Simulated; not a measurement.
# V_Cd in CdSe (P6_3mc), charge +1, part 2 of 2

Wanted: the geometry of V_Cd at charge +1 in CdSe (P6_3mc), and the states that it brings. We take a cell of 72 host atoms with 1 Cd taken out.

Plane-wave PAW DFT, r2SCAN; relaxation and single points of a defect supercell at fixed charge in a uniform background.

So far: Set-up; Relaxing the atoms, r2SCAN.

## (3) Single point

Level of this step: plane-wave PAW DFT, r2SCAN; single point of a charged defect supercell on the structure relaxed with r2SCAN; PAW set soft_1.

The relaxed structure is kept and the sampling changed to a 2×2×2 shifted mesh. This run also reports how far each state near the gap is spread, and the spin density at the nuclei.

The sampling is now a 2×2×2 shifted mesh.

Input file qp1_M3.point/input.yaml:

```yaml
crystal:
  checkpoint: "../qp1_M3.relax.run"
  host: checkpoint
total_charge: 1
basis:
  ecutwfc: 500
  xc_grid: 2
hamiltonian:
  xc: r2scan
  pseudopotentials: { kind: paw, paw: { folder: soft_1 } }
kpoints:
  mp_grid: { grid: [2, 2, 2], shift: [0.5, 0.5, 0.5] }
magnetization:
  spin_polarized: true
  initial_magnetization: 3
  spin_locking: { lock_magnetization: hard }
scf:
  occupations: { method: fermi_dirac, width: 0.01 }
  max_iter: 100
output:
  forces: true
  eigenvalues: true
  charged_corrections:
    epsilon: [8.02, 8.02, 8.09]
    static_epsilon: [11.43, 11.43, 12.09]
    defect_position: [0.444444, 0.555556, 0.500029]
  eigenstates: { localisation: true }
  populations: true
  efg: {}
  band_densities: [{ bands: [v1, v1] }, { bands: [c1, c1] }]
  write_density: true
  write_potential: true
  volumetric_format: npy
checkpoint:
  read: "../qp1_M3.relax.run"
  write: "../qp1_M3.point.run"
  compress: false
  write_wavefunctions: false
  write_every: 100000
```

Started as:

```
$ dft run input.yaml --threads 6 --pin off --max-ram 37683MiB --backend cuda --events-out ev --progress --plain --runs-dir out
```

Numbers of over 12 decimals in the logs are rounded to 6 here.

Log:

```text
[...]
crystal.checkpoint: the structure is that of <dir>, a `relax` run, at its step 6: its result, under r2scan at a charge of 1 e; 71 atoms read, 0 with a starting moment; crystal.structure_sha256 for this input is
Cd: output.efg is read without spin–orbit coupling, which moves field gradients at and beside such atoms by some per cent and up to a factor of two; PAW files take it under magnetization.noncollinear and magnetization.spin_orbit
[...]
concurrent solve slots: 4 of 6 are kept, ahead of what memory takes: no pass of the eigensolver takes more rounds on 4
[...]
GPU FFT provider: cuFFT
GPU libraries: cuBLAS 13.8.2, cuFFT 12.4.0, cuSOLVER 12.3.4
Crystal: 71 atoms, lattice volume = 2079.577 Å³
Basis set: ecut = 500 eV, 52785 PW (Γ), exchange–correlation on 192×192×216 points (8 copies of the dense FFT grid, shifted against one another)
Bands: 767, of which v1, the nominal top of the filled ones, is band 638 counted from 1 (637 counted from 0)
Symmetry: 1 space group operations
[...]
k-points: 4 of 8 (time reversal used)
[...]
Stability of the state it starts from, as read at its close in the collinear treatment: not read, because the mixer in use, unlike msr1, does not test its closes by its own steps (another_mixer); its run was given moments
Starting moments: Σ|m| = 3 μB on 71 of 71 sites; this step starts from the density that it was given
[...]
GPU buffer pool allocated for 995328 grid points (all kernels)
[...]
SCF iter  12: F=-486658.871261 eV  HF=-486658.871261 eV  |F-HF|=6.75e-9  |Δ(HF+E_count)|=   4.49e-8  Δρ=7.08e-7 (↑6.48e-7 ↓7.08e-7)  dr2=2.91e-8  dr2_τ=2.03e-10  dr2_m=3.76e-10  M=3.000 μB ∫|m|=3.334 μB  ethr=7.84e-12  ⟨swp⟩=8.5  Hψ=32281  notcnv=0
SCF 1 converged in 12 iterations: F = -486658.871261 eV  dr2 = 2.91e-8
[...]
this state was not tested for a lower state beside it, because the mixer in use, unlike msr1, does not test its closes by its own steps (another_mixer; see scf.mixing.algorithm and scf.lower_state_search)
SCF converged after 12 iterations
Magnetization: 3.0000 μB (639.0000 up, 636.0000 down)
Absolute magnetization: 3.2871 μB (∫|ρ↑−ρ↓|, with the PAW one-centre terms)
[...]
Per-site moments (μB) at R_I (Å): [(0.00309103, 1.095881), (0.00197329, 1.095901), (0.032916, 1.097649), [... 68 left out ...]
Free energy (F): -486658.871261 eV
[...]
Internal energy: -486658.863130 eV  (E = F + TS)
E sigma→0 (E₀):  -486658.867196 eV
Entropy (-TS):   -0.008131 eV (-0.115 meV/atom)
Fermi energy:    6.249141 (↑ 7.285883, ↓ 6.210876) eV
[...]
--- Forces (eV/Å), atoms counted from 1 ---
  atom   1  Cd     0.01747131    -0.00774801     0.04652505
  atom   2  Cd    -0.03628630     0.00843062     0.01442190
  [... 2 atoms left out ...]
  atom   5  Cd     0.04336254     0.01647274     0.00014507
  [... 4 atoms left out ...]
  atom  10  Cd    -0.02564423    -0.02274688     0.06208764
  [... 1 atom left out ...]
  atom  12  Se    -0.04521512    -0.04351655    -0.02822948
  [... 1 atom left out ...]
  atom  14  Cd     0.02267255     0.01438136     0.00676686
  [... 21 atoms left out ...]
  atom  36  Se    -0.02099112    -0.00648397    -0.02019334
  atom  37  Cd    -0.07337400     0.04291539     0.00559241
  atom  38  Se     0.03195573     0.00506435     0.00513429
  [... 2 atoms left out ...]
  atom  41  Cd    -0.01838884     0.02645320     0.01798954
  [... 1 atom left out ...]
  atom  43  Se     0.02108259     0.05265004     0.01591405
  [... 1 atom left out ...]
  atom  45  Cd    -0.01188786    -0.02930478     0.01073506
  [... 26 atoms left out ...]
  max |Σ_I F_I| component: 1.64e-2 eV/Å
--- PAW observables at the nuclei: V_zz in 10²¹ V/m², potentials from the cell's mean, atoms counted from 1 ---
  [... 8 lines on atoms farther from the defect left out ...]
  atom   5  Cd V_zz =    -2.032325   η = 0.4320   by run symmetry: allowed
            electrostatic potential = -7703.862663 V   contact ρ = 1092715.889927 e/Å³   contact ρ_s (e/Å³): all electrons -0.871518, valence -0.830745
  [... 8 lines on atoms farther from the defect left out ...]
  atom  10  Cd V_zz =    +1.556546   η = 0.8598   by run symmetry: allowed
[...]
atom  12  Se V_zz =    +8.913360   η = 0.0293   by run symmetry: allowed
[...]
atom  14  Cd V_zz =    +1.775301   η = 0.7861   by run symmetry: allowed
[...]
atom  36  Se V_zz =   +10.763536   η = 0.0171   by run symmetry: allowed
[...]
atom  37  Cd V_zz =    +1.830804   η = 0.1019   by run symmetry: allowed
[...]
atom  38  Se V_zz =    +8.364210   η = 0.0166   by run symmetry: allowed
[...]
atom  41  Cd V_zz =    -2.221701   η = 0.5430   by run symmetry: allowed
[...]
atom  43  Se V_zz =    +6.470847   η = 0.0405   by run symmetry: allowed
[...]
atom  45  Cd V_zz =    +1.993059   η = 0.7909   by run symmetry: allowed
[...]
F Makov-Payne    = n/a  (the rows are of the electrons' constant alone; dft place-levels tells what screens the charge)
[...]
--- Band table (eV; the first three rows and the last of 8) ---
[...]
[... further k-points left out ...]
--- Löwdin populations: 71 sites ---
  site symbol       q [e]    m [muB]
     0     Cd     18.7325    -0.0003
     1     Cd     18.7323    -0.0003
  [... 2 atoms left out ...]
     4     Cd     18.7352    -0.0016
  [... 4 atoms left out ...]
     9     Cd     18.7342    -0.0010
  [... 1 atom left out ...]
    11     Se     16.8370     0.3894
  [... 1 atom left out ...]
    13     Cd     18.7333    -0.0006
  [... 21 atoms left out ...]
    35     Se     16.8318     0.4136
    36     Cd     18.7331    -0.0005
    37     Se     16.8315     0.3966
  [... 2 atoms left out ...]
    40     Cd     18.7342    -0.0008
  [... 1 atom left out ...]
    42     Se     16.8540     0.3482
  [... 1 atom left out ...]
    44     Cd     18.7345    -0.0007
  [... 26 atoms left out ...]
  spilling = 0.004821 (of n_electrons = 1275.000000)
--- Band densities, each state counted as filled ---
  window                                       electrons  max residual (eV)  cut levels
  bands: [v1, v1]                    1.000000 + 1.000000             7.3e-5           0
  bands: [c1, c1]                    1.000000 + 1.000000             7.3e-5           0
```

Elapsed: 73 s, on 1 × NVIDIA H100 80GB HBM3 with 6 threads of AMD EPYC 7R13 (Zen 3), shared host; peak memory 8.6 GiB; 5.7 min of CPU time.

Under r2SCAN at a 2×2×2 shifted mesh the largest force component on this structure is 0.07 eV/Å.

States next to the filling edge at the first k-point, on the run's own zero (eigenstates.tsv). The participation number counts the atoms that a state is spread over, of 71; bands count from 0.

| spin | band | energy (eV) | occupation | participation | largest share on | share |
| --- | --- | --- | --- | --- | --- | --- |
| down | 631 | 5.915 | 1.00 | 37.1 | Se43 | 0.08 |
| down | 632 | 6.000 | 1.00 | 42.3 | Se15 | 0.05 |
| down | 633 | 6.018 | 1.00 | 45.2 | Se39 | 0.04 |
| down | 634 | 6.084 | 1.00 | 41.3 | Se43 | 0.06 |
| down | 635 | 6.132 | 1.00 | 43.1 | Se36 | 0.05 |
| down | 636 | 6.211 | 0.50 | 17.7 | Se12 | 0.18 |
| down | 637 | 6.346 | 0.00 | 8.8 | Se38 | 0.30 |
| down | 638 | 6.404 | 0.00 | 9.3 | Se36 | 0.27 |
| down | 639 | 8.786 | 0.00 | 70.4 | Cd17 | 0.02 |
| down | 640 | 9.321 | 0.00 | 59.5 | Cd61 | 0.03 |
| down | 641 | 9.380 | 0.00 | 58.3 | Cd33 | 0.04 |
| up | 633 | 5.952 | 1.00 | 44.3 | Se4 | 0.04 |
| up | 634 | 5.963 | 1.00 | 40.0 | Se12 | 0.06 |
| up | 635 | 5.992 | 1.00 | 49.5 | Se67 | 0.04 |
| up | 636 | 5.999 | 1.00 | 46.3 | Se38 | 0.04 |
| up | 637 | 6.135 | 1.00 | 50.2 | Se43 | 0.03 |
| up | 638 | 6.181 | 1.00 | 50.1 | Se43 | 0.03 |
| up | 639 | 8.750 | 0.00 | 70.5 | Cd1 | 0.02 |
| up | 640 | 9.291 | 0.00 | 59.6 | Cd61 | 0.03 |
| up | 641 | 9.345 | 0.00 | 58.1 | Cd33 | 0.04 |
| up | 642 | 9.586 | 0.00 | 68.5 | Cd2 | 0.02 |
| up | 643 | 9.763 | 0.00 | 63.0 | Cd25 | 0.03 |

Löwdin populations of the atoms near the centre, and their excess over far atoms of the same element, which can also hold differences between inequivalent host sites (the log counts sites from 0):

| atom | distance from the centre (Å) | electrons | excess |
| --- | --- | --- | --- |
| Se43 | 2.50 | 16.854 | -0.202 |
| Se38 | 2.51 | 16.832 | -0.224 |
| Se12 | 2.51 | 16.837 | -0.219 |
| Se36 | 2.58 | 16.832 | -0.224 |
| Cd45 | 4.24 | 18.734 | 0.003 |
| Cd10 | 4.24 | 18.734 | 0.003 |
| Cd41 | 4.25 | 18.734 | 0.003 |
| Cd37 | 4.26 | 18.733 | 0.002 |

The largest moments in the atoms' spheres: Se36 0.26, Se38 0.25, Se12 0.25, Se43 0.22, Se59 0.07, Se28 0.07 μB.

Isotropic hyperfine couplings from the contact spin densities (Fermi contact term with core polarisation, no dipolar part), the largest:

| atom | isotope | distance from the centre (Å) | contact spin density (e/Å³) | A (MHz) |
| --- | --- | --- | --- | --- |
| Se38 | 77Se | 2.51 | 1.13 | 47.8 |
| Cd29 | 111Cd | 4.30 | -0.894 | 42.1 |
| Cd60 | 111Cd | 4.30 | -0.891 | 41.9 |
| Se12 | 77Se | 2.51 | 0.987 | 41.8 |
| Cd5 | 111Cd | 4.28 | -0.872 | 41.0 |
| Cd13 | 111Cd | 4.31 | -0.860 | 40.5 |
| Cd34 | 111Cd | 4.29 | -0.859 | 40.4 |
| Se36 | 77Se | 2.58 | 0.952 | 40.3 |
| Se43 | 77Se | 2.50 | 0.932 | 39.4 |
| Cd68 | 111Cd | 4.28 | -0.830 | 39.0 |

Spin density in the ac plane at fractional y = 0.556, through the centre, with atoms of Cd and Se within 0.45 Å of it.

Values in units of 1e-2 e/Å³, 13 rows by 16 columns, each cell a mean:
```
 0.0  0.1  0.1  0.0  0.2  0.1  0.1  0.2  0.0  0.1  0.1  0.0  0.2  0.0  0.1  0.2
 0.0  0.0  0.0  0.0  0.1  0.0  0.0  0.0  0.0  0.1  0.1  0.0  0.0  0.0  0.0  0.1
 0.0  0.0  0.0  0.0 -0.1  0.1  0.9  1.4  0.4  0.0  0.0  0.0  0.0  0.0  0.0  0.0
 0.2  0.3  0.3  0.1  0.0  0.3  3.9  6.0  1.6  0.0  0.0  0.3  0.1  0.4  0.1  0.0
 0.1  0.2  0.3  0.1  0.0  0.4  4.6  5.3  1.4  0.0  0.0  0.3  0.2  0.2  0.0  0.0
 0.0  0.1  0.1  0.0  0.0  0.2  1.4  2.2  0.5  0.1  0.0  0.0  0.1  0.0  0.0  0.0
 0.0  0.6  0.4  0.0  0.8  1.2  0.2  0.0  0.6  1.2  0.1  0.1  0.7  0.2  0.1  0.1
 0.1 -0.1 -0.1  0.1  0.6  1.2  0.2  0.1  0.7  1.2  0.1  0.0 -0.1  0.0  0.2  0.2
 0.0  0.0  0.0  0.0  0.0  0.0  0.0  0.0  0.0  0.0  0.0  0.0  0.0  0.0  0.0  0.0
 0.1  0.3  0.4  0.0  0.0  0.0  0.3  0.4  0.2  0.0  0.0  0.2  0.4  0.2  0.0  0.0
 0.3  0.4  0.5  0.3  0.0  0.1  0.5  0.2  0.4  0.0  0.1  0.6  0.2  0.6  0.1  0.0
 0.1  0.4  0.2  0.0  0.0  0.0  0.3  0.4  0.1  0.0  0.0  0.1  0.3  0.3  0.0  0.0
 0.0  0.2  0.1  0.0  0.0  0.0  0.1  0.2  0.0  0.0  0.0  0.0  0.2  0.1  0.0  0.0
```
Columns run along a (13.0 Å), rows up along c (14.2 Å). Atoms in or near the plane, at fractional coordinates: Cd at (0.11, 0.00), Se at (0.11, 0.19), Cd at (0.11, 0.50), Se at (0.11, 0.69), Cd at (0.44, 0.00), Se at (0.45, 0.19), Se at (0.44, 0.68), Cd at (0.78, 0.00), Se at (0.78, 0.19), Cd at (0.78, 0.50), Se at (0.78, 0.69).

Valence density in the ac plane at fractional y = 0.556, through the centre, with atoms of Cd and Se within 0.45 Å of it. It is the smooth field of the valence electrons, not physical close to the nuclei.

Values in e/Å³, 13 rows by 16 columns, each cell a mean:
```
 0  5  4  0  0  0  3  6  0  0  0  1  6  1  0  0
 0  0  0  0  0  0  0  0  0  0  0  0  0  0  0  0
 0  0  0  0  0  0  0  0  0  0  0  0  0  0  0  0
 0  8  5  0  0  0  2  5  0  0  0  1 10  1  0  0
 0  6  4  0  0  0  3 11  0  0  0  1  8  1  0  0
 0  1  1  0  0  0  0  0  0  0  0  0  2  0  0  0
 0 10  8  0  0  0  0  0  0  0  0  2 14  3  0  0
 0  1  0  0  0  0  0  0  0  0  0  0  1  0  0  0
 0  0  0  0  0  0  0  0  0  0  0  0  0  0  0  0
 0  1  1  0  0  0  0  1  0  0  0  0  1  0  0  0
 0 11  9  0  0  0  4 16  1  0  0  1 17  2  0  0
 0  1  0  0  0  0  0  1  0  0  0  0  1  0  0  0
 0  8  5  0  0  0  4  9  1  0  0  2 10  2  0  0
```
Columns run along a (13.0 Å), rows up along c (14.2 Å). Atoms in or near the plane, at fractional coordinates: Cd at (0.11, 0.00), Se at (0.11, 0.19), Cd at (0.11, 0.50), Se at (0.11, 0.69), Cd at (0.44, 0.00), Se at (0.45, 0.19), Se at (0.44, 0.68), Cd at (0.78, 0.00), Se at (0.78, 0.19), Cd at (0.78, 0.50), Se at (0.78, 0.69).

Electrostatic potential energy in the ac plane at fractional y = 0.556, through the centre, with atoms of Cd and Se within 0.45 Å of it. With pseudopotentials it is smooth inside the atoms' cores, unlike the true potential.

Values in eV, 13 rows by 16 columns, each cell a mean:
```
  5 -11  -9   7   8   8  -7 -12   3   9   9  -2 -13  -3   8   8
 11  10  10  11  10  11  10  10  11  10  10  10  10  10  11  10
 10  10  10  10   9  10  11  11  11   9   9  11  10  10   9   9
  5  -2  -2   7   7   8  -1  -1   4   7   8   1   0  -1   8   8
  6  -2  -2   9  11   9  -2   0   3  11  11   2   0   0  10  11
  8  -3  -1   9  12  12  11  10  12  12  11   4  -5   4  11  11
  2 -18 -17   4   9  11  12  13  12  10   9  -8 -19  -9   9  10
  9   2   3   9   8  10  12  13  12   9   9   7   1   6   9   9
 11  11  11  11  10  11  12  12  11  10  10  11  11  11  11  10
  9   2   3   8   6   8   5   1   8   7   8   7   1   6   8   7
  4   0  -1   6   9   8  -4   4   0  10   9  -2   6  -4   9   9
 10   1   2  10  11  11   4  -1   8  11  11   7  -1   6  11  11
  3 -15 -13   6  11   8 -11 -16   1  10  10  -4 -16  -6  10  11
```
Columns run along a (13.0 Å; values clipped at the 3rd and 97th percentile), rows up along c (14.2 Å). Atoms in or near the plane, at fractional coordinates: Cd at (0.11, 0.00), Se at (0.11, 0.19), Cd at (0.11, 0.50), Se at (0.11, 0.69), Cd at (0.44, 0.00), Se at (0.45, 0.19), Se at (0.44, 0.68), Cd at (0.78, 0.00), Se at (0.78, 0.19), Cd at (0.78, 0.50), Se at (0.78, 0.69).

From the caveats of place-levels on the r2SCAN run of this state at a 2×2×2 shifted mesh, each cut to its opening words:

- charge +1 (3 μB): it parts from the run at its places by a charge that spreads by about 3.5 Å along one vector (2.5 Å or more is wide), by its potential at epsilon [8.02, 8.02, [...]
- charge +1 (3 μB): its moments are held at its close (magnetization.spin_locking), by a field of 0.038 eV a Bohr magneton, and its energy and levels are of the state that this [...]
- charge +1 (3 μB): flagged: stability check not made

## (4) Results

```
charge                                                                 : +1
total moment                                                           : 3.00 μB, locked in the input
energy over the lowest state of this charge, uncorrected               : 0.06 eV
energy gained in the first finished relaxation of this state as set up : 0.61 eV, from the randomly displaced start
largest displacement from the ideal sites                              : 0.16 Å
atoms nearest to the centre                                            : Se 2.50, Se 2.51, Se 2.51, Se 2.58, Cd 4.24, Cd 4.24, Cd 4.25, Cd 4.26, Cd 4.27, Cd 4.28, Cd 4.28, Cd 4.29, Cd 4.30, Cd 4.30 Å
states at the filling edge                                             : filled in part
largest moment in an atom's sphere                                     : 0.26 μB on Se36; 2 others come within a tenth of that
```

In words: At charge +1 the cell relaxes by 0.61 eV from its start (a figure that depends in part on that start) in its first finished relaxation; after the last one (r2SCAN) atoms stand up to 0.16 Å from the ideal sites. place-levels (r2SCAN) holds charge +1 at 1 μB (lowest) and 3 μB (0.07 eV over the lowest), and puts (+1/0) at 0.00 eV (with band filling) above the valence top, with a gap of 1.10 eV. Another run of this charge, with another spin or start, lies 0.06 eV lower under r2SCAN at a 2×2×2 shifted mesh, a margin that sampling or further relaxation can turn. The energy fell by 0.611 eV from the randomly displaced start; against the sites as typed, Se43 ends farthest off, by 0.16 Å, once the mean shift is taken out. Under r2SCAN at a 2×2×2 shifted mesh, some levels at the filling edge are filled in part, under a smearing of 0.01 eV. Under r2SCAN the spin or a carrier reads as spread out; as far as it is, those hyperfine couplings shrink as the cell grows and aren't those of a centre alone. Keep in mind: r2SCAN makes the gap too small and tends to spread out bound carriers; spin–orbit coupling, which can matter with heavy atoms, is left out.

[Logs are printed without paths, hosts, clocks, repeated set-up lines and the standing remarks that a program may print on its own settings, such as how far it seeks lower states.]

[Hosts, paths, dates, database ids (printed as entryN), source tags and the programs' standing remarks are cut or masked in the printed files.]

[A defect's name tells the site on which it was built; relaxed atoms can leave that site.]

[For some hosts the program warned that the k-mesh of the response run may be too coarse for force constants and the static dielectric constant; such warnings are not shown here.]
